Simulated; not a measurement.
## TaN (Fm-3m): free strain along [-110] against strain, fitted and tested on a withheld row

System: TaN (Fm-3m), 1 N and 1 Ta in the cell. From the study “TaN (Fm-3m): modes against uniaxial strain along [110]”.

Method: DFT PBEsol, scalar-relativistic, plane waves, PAW; PAW set soft_1. Settings shared by all rows: cutoff 420 eV, 16×16×16 k-mesh. Spin-orbit coupling is left out, which can matter for the heavy elements here. The PAW files were made for PBE; the program adapts parts of them to the functional of the run, but their partial waves stay those of PBE, an approximation that was not tested in this session. Only the zone centre was solved, so an instability at another wavevector cannot show here.

Stress is positive in compression; energies are extrapolated to zero smearing, and E0 is that at rest; the edges not held and the atoms are relaxed in each cell; all runs use 16×16×16 k points and Methfessel-Paxton smearing of 0.2 eV.

Results; the value marked ? is withheld:

| strain (%) | free strain along [-110] (%) |
| --- | --- |
| -4 | 3.195 |
| -3 | 2.386 |
| -2 | 1.579 |
| -1 | 0.803 |
| 0 | 0.000 |
| 1 | -0.761 |
| 2 | -1.415 |
| 3 | -2.032 |
| 4 | ? |

What free strain along [-110] should the row at strain = 4 % hold? Fit a suitable law to the other rows.

**Law.** A free edge answers a strain in proportion at first, so a cubic holds the ratio and its change. In symbols, y = c0 + c1 x + c2 x² + c3 x³, both in %, with free strain along [-110] in %.

**Fit.** Least squares on 8 rows gives c0 = -4.6104e-4, c1 = -0.7651, c2 = 0.020297 and c3 = 0.0030429.

| strain (%) | computed | fit | computed − fit |
| --- | --- | --- | --- |
| -4 | 3.195 | 3.1899 | 0.0051 |
| -3 | 2.386 | 2.3954 | -0.0094 |
| -2 | 1.579 | 1.5866 | -0.0076 |
| -1 | 0.803 | 0.7819 | 0.0211 |
| 0 | 0.000 | -0.0005 | 0.0005 |
| 1 | -0.761 | -0.7422 | -0.0188 |
| 2 | -1.415 | -1.4251 | 0.0101 |
| 3 | -2.032 | -2.0309 | -0.0011 |

At zero strain the ratio is −c1 = 0.765, the Poisson ratio for this pair of directions.

**Prediction.** At strain = 4 % the law predicts -2.5414 %. The computed value is -2.631 %, 0.0896 below the prediction (3.5 % of it). The row lies beyond the fitted rows, so this is an extrapolation. The miss is 7.7 times the rms residual of the fit, 0.0116.

So the prediction fails: the law follows the fitted rows but not this one.

Measured cost of this study's runs, whether or not they are used above (PBEsol, TaN, 2 atoms, k-mesh 16×16×16, cutoff 420 eV), all on 4 threads of Arm Neoverse V2, shared host:

| run | runs | wall time |
| --- | --- | --- |
| cell relaxation | 10 | 1.8 to 21 s each |
| DFPT phonons | 9 | 7.6 to 33 s each |

[Hosts, paths, dates, database ids (printed as entryN), source tags and the programs' standing remarks are cut or masked in the printed files.]
